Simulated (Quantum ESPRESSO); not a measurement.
## BaF2 (Frankdicksonite): the LO frequency by hand

Wanted: the LO mode of BaF2 (Frankdicksonite) from the TO mode and the field response.

Calculated with Quantum ESPRESSO 7.5; DFT LDA, scalar-relativistic, plane waves, PseudoDojo norm-conserving pseudopotentials.

## 1. The relaxed structure

The structure is cubic, space group Fm-3m (No. 225). Conventional cell: a = 6.060 Å, b = 6.060 Å, c = 6.060 Å, α = 90.00°, β = 90.00°, γ = 90.00°. Nearest to Ba lie 8 F at 2.62 Å. Nearest to F lie 4 Ba at 2.62 Å. Farther neighbours and most contacts between anions are not listed.

This is the cell after its relaxation at this level of theory, not the database cell from which that began.

## 2. What the response run gave

A linear-response run on the relaxed cell, with the response to an electric field; only its zone-centre results are used. Cutoff 92 Ry, k mesh 8×8×8.

What it wrote:

```text
[banners, grids, parts of the stress and lines that vanish by symmetry left out]
Program PHONON v.7.5
     Reading xml data from directory:

[...]
Exchange-correlation= PW
                           (   1   4   0   0   0   0   0)
[...]
kinetic-energy cut-off    =      92.0000  Ry
     charge density cut-off    =     368.0000  Ry
     convergence threshold     =      1.0E-18
[...]
Exchange-correlation= PW
                           (   1   4   0   0   0   0   0)
[...]
q = (   0.0000000   0.0000000   0.0000000 )
     49 Sym.Ops. (with q -> -q+G )
     G cutoff =  611.2229  (  44735 G-vectors)     FFT grid: ( 50, 50, 50)
     number of k points=    29
[...]
Mode symmetry, O_h (m-3m)  point group:
[...]
Dielectric constant
[...]
End of electric fields calculation
          Dielectric constant in cartesian axis
          (       2.449200910       0.000000000       0.000000000 )
          (      -0.000000000       2.449200910      -0.000000000 )
          (       0.000000000       0.000000000       2.449200910 )
          Effective charges (d Force / dE) in cartesian axis without acoustic sum rule applied (asr)
           atom    1  Ba    Mean Z*:        2.61731
      Ex  (        2.61731       -0.00000       -0.00000 )
      Ey  (       -0.00000        2.61731        0.00000 )
      Ez  (       -0.00000        0.00000        2.61731 )
           atom    2  F     Mean Z*:       -1.30883
      Ex  (       -1.30883        0.00000       -0.00000 )
      Ey  (        0.00000       -1.30883        0.00000 )
      Ez  (        0.00000        0.00000       -1.30883 )
           atom    3  F     Mean Z*:       -1.30883
      Ex  (       -1.30883       -0.00000       -0.00000 )
      Ey  (       -0.00000       -1.30883       -0.00000 )
      Ez  (       -0.00000       -0.00000       -1.30883 )
          Effective charges Sum: Mean:       -0.00035
[...]
Effective charges (d Force / dE) in cartesian axis with asr applied:
           atom    1  Ba    Mean Z*:        2.61743
[...]
atom    2  F     Mean Z*:       -1.30871
[...]
atom    3  F     Mean Z*:       -1.30871
[...]
Representation #   1 modes #   1   2   3
[...]
End of self-consistent calculation
     Convergence has been achieved
     Representation #   2 modes #   4   5   6
[...]
End of self-consistent calculation
     Convergence has been achieved
     Representation #   3 modes #   7   8   9
[...]
End of self-consistent calculation
     Convergence has been achieved
[...]
Dielectric constant in cartesian axis
          (       2.449200910       0.000000000       0.000000000 )
          (      -0.000000000       2.449200910      -0.000000000 )
          (       0.000000000       0.000000000       2.449200910 )
          Effective charges (d Force / dE) in cartesian axis without acoustic sum rule applied (asr)
           atom    1  Ba    Mean Z*:        2.61731
      Ex  (        2.61731       -0.00000       -0.00000 )
      Ey  (       -0.00000        2.61731        0.00000 )
      Ez  (       -0.00000        0.00000        2.61731 )
           atom    2  F     Mean Z*:       -1.30883
      Ex  (       -1.30883        0.00000       -0.00000 )
      Ey  (        0.00000       -1.30883        0.00000 )
      Ez  (        0.00000        0.00000       -1.30883 )
           atom    3  F     Mean Z*:       -1.30883
      Ex  (       -1.30883       -0.00000       -0.00000 )
      Ey  (       -0.00000       -1.30883       -0.00000 )
      Ez  (       -0.00000       -0.00000       -1.30883 )
          Effective charges Sum: Mean:       -0.00035
[...]
Effective charges (d Force / dE) in cartesian axis with asr applied:
           atom    1  Ba    Mean Z*:        2.61743
[...]
atom    2  F     Mean Z*:       -1.30871
[...]
atom    3  F     Mean Z*:       -1.30871
[...]
q = (    0.000000000   0.000000000   0.000000000 )
[...]
freq (    1) =      -0.044101 [THz] =      -1.471040 [cm-1]
     freq (    2) =      -0.044101 [THz] =      -1.471040 [cm-1]
     freq (    3) =      -0.044101 [THz] =      -1.471040 [cm-1]
     freq (    4) =       6.060471 [THz] =     202.155540 [cm-1]
     freq (    5) =       6.060471 [THz] =     202.155540 [cm-1]
     freq (    6) =       6.060471 [THz] =     202.155540 [cm-1]
     freq (    7) =       7.755942 [THz] =     258.710364 [cm-1]
     freq (    8) =       7.755942 [THz] =     258.710364 [cm-1]
     freq (    9) =       7.755942 [THz] =     258.710364 [cm-1]
[...]
Mode symmetry, O_h (m-3m)  point group:
     freq (   1-   3) =         -1.5  [cm-1]   --> T_1u G_15  G_4- I
     freq (   4-   6) =        202.2  [cm-1]   --> T_1u G_15  G_4- I
     freq (   7-   9) =        258.7  [cm-1]   --> T_2g G_25' G_5+ R

   JOB DONE.
```

| quantity | value |
| --- | --- |
| cell volume Ω (Å³) | 55.636 |
| mass of Ba (u) | 137.327 |
| mass of F (u) | 18.998 |
| Born charge of Ba, raw (e) | 2.617 |
| Born charge of F, raw (e) | -1.309 |
| ε∞ | 2.449 |
| ω(TO) after the sum rule (cm⁻¹) | 202.2 |

## 3. The calculation

The charges must sum to zero over the cell; taking off their mean, 0.000 e, leaves Z* = 2.617 e on Ba. In the polar mode Ba moves against the two F, so the reduced mass is μ = 137.33 × 38.00 / 175.32 = 29.762 u.

A longitudinal wave builds up a field that adds to the restoring force: ω(LO)² = ω(TO)² + 4π Z*² / (μ Ω ε∞), in Hartree atomic units. With μ = 54253 electron masses and Ω = 375.45 bohr³ the second term is 1.7256e-06 Ha², or 83123 cm⁻² (1 Ha = 219474.6 cm⁻¹).

So ω(LO) = √(40877 + 83123) = 352.1 cm⁻¹, and by the Lyddane-Sachs-Teller relation ε₀ = ε∞ (ω(LO)/ω(TO))² = 7.43.

## 4. Check against the program

The analysis program adds the same non-analytic term to the full matrix, here for q along (1 0 0).

What it wrote:

```text
[banners, grids, parts of the stress and lines that vanish by symmetry left out]
[banner, memory and clock lines left out]
Program DYNMAT v.7.5

     Reading Dynamical Matrix from file g.dyn
     ...Force constants read
     ...epsilon and Z* read

     Polarizability (A^3 units)
     multiply by 0.674278 for Clausius-Mossotti correction
         6.416148   -0.000000    0.000000
         0.000000    6.416148    0.000000
         0.000000   -0.000000    6.416148

     IR activities are in (D/A)^2/amu units

# mode   [cm-1]    [THz]      IR
    1     -0.00   -0.0000    0.0000
    2      0.00    0.0000    0.0000
[...]
8    258.73    7.7566    0.0000
    9    352.14   10.5568    5.3108

[end of the log left out, with the tail of the file of modes that dynmat.x writes under the same name]
```

ε₀ comes from the program's run without a direction of q.

| quantity | by hand | program |
| --- | --- | --- |
| ω(LO) (cm⁻¹) | 352.1 | 352.1 |
| ε₀ | 7.43 | 7.43 |

## 5. Results

| Quantity | Value |
| --- | --- |
| TO mode | 202.2 cm⁻¹ |
| LO mode | 352.1 cm⁻¹ |
| static dielectric constant | 7.430 |

What this shows: The LO mode of BaF2 (Frankdicksonite) lies at 352 cm⁻¹, 150 cm⁻¹ above the TO mode; the formula meets the program within 0.1 cm⁻¹, as it must for a cubic crystal with one polar mode. ω(LO)² − ω(TO)² goes with Z*²/ε∞: an error of 5 % in ε∞ would move the LO mode by 5.7 cm⁻¹, and semilocal functionals tend to overestimate ε∞. These are harmonic values at zero temperature, at the volume of this functional, for the structure held cubic; stability elsewhere in the zone is no part of this calculation.

Measured cost of this study's runs, whether or not they are used above (LDA, BaF2, 3 atoms, k-mesh 8×8×8, cutoff 92 Ry), on shared hosts:

| program | run | hardware | runs | wall time |
| --- | --- | --- | --- | --- |
| Quantum ESPRESSO's pw.x | SCF | 4 MPI ranks of Arm Neoverse N1 | 1 | 28 s |
| Quantum ESPRESSO's ph.x | phonons by linear response | 4 MPI ranks of Arm Neoverse N1 | 1 | 11 min |
| Quantum ESPRESSO's dynmat.x | zone-centre modes, IR and Raman | 1 thread of Arm Neoverse N1 | 2 | 0.48 to 0.49 s each |

Each time is that of one step. Some steps read the files of earlier runs, which need not all be listed here.

[Host names and launcher messages were left out of these logs when they were recorded.]

[Logs are printed without paths, hosts, clocks, repeated set-up lines and the standing remarks that a program may print on its own settings, such as how far it seeks lower states.]

[Hosts, paths, dates, database ids (printed as entryN), source tags and the programs' standing remarks are cut or masked in the printed files.]
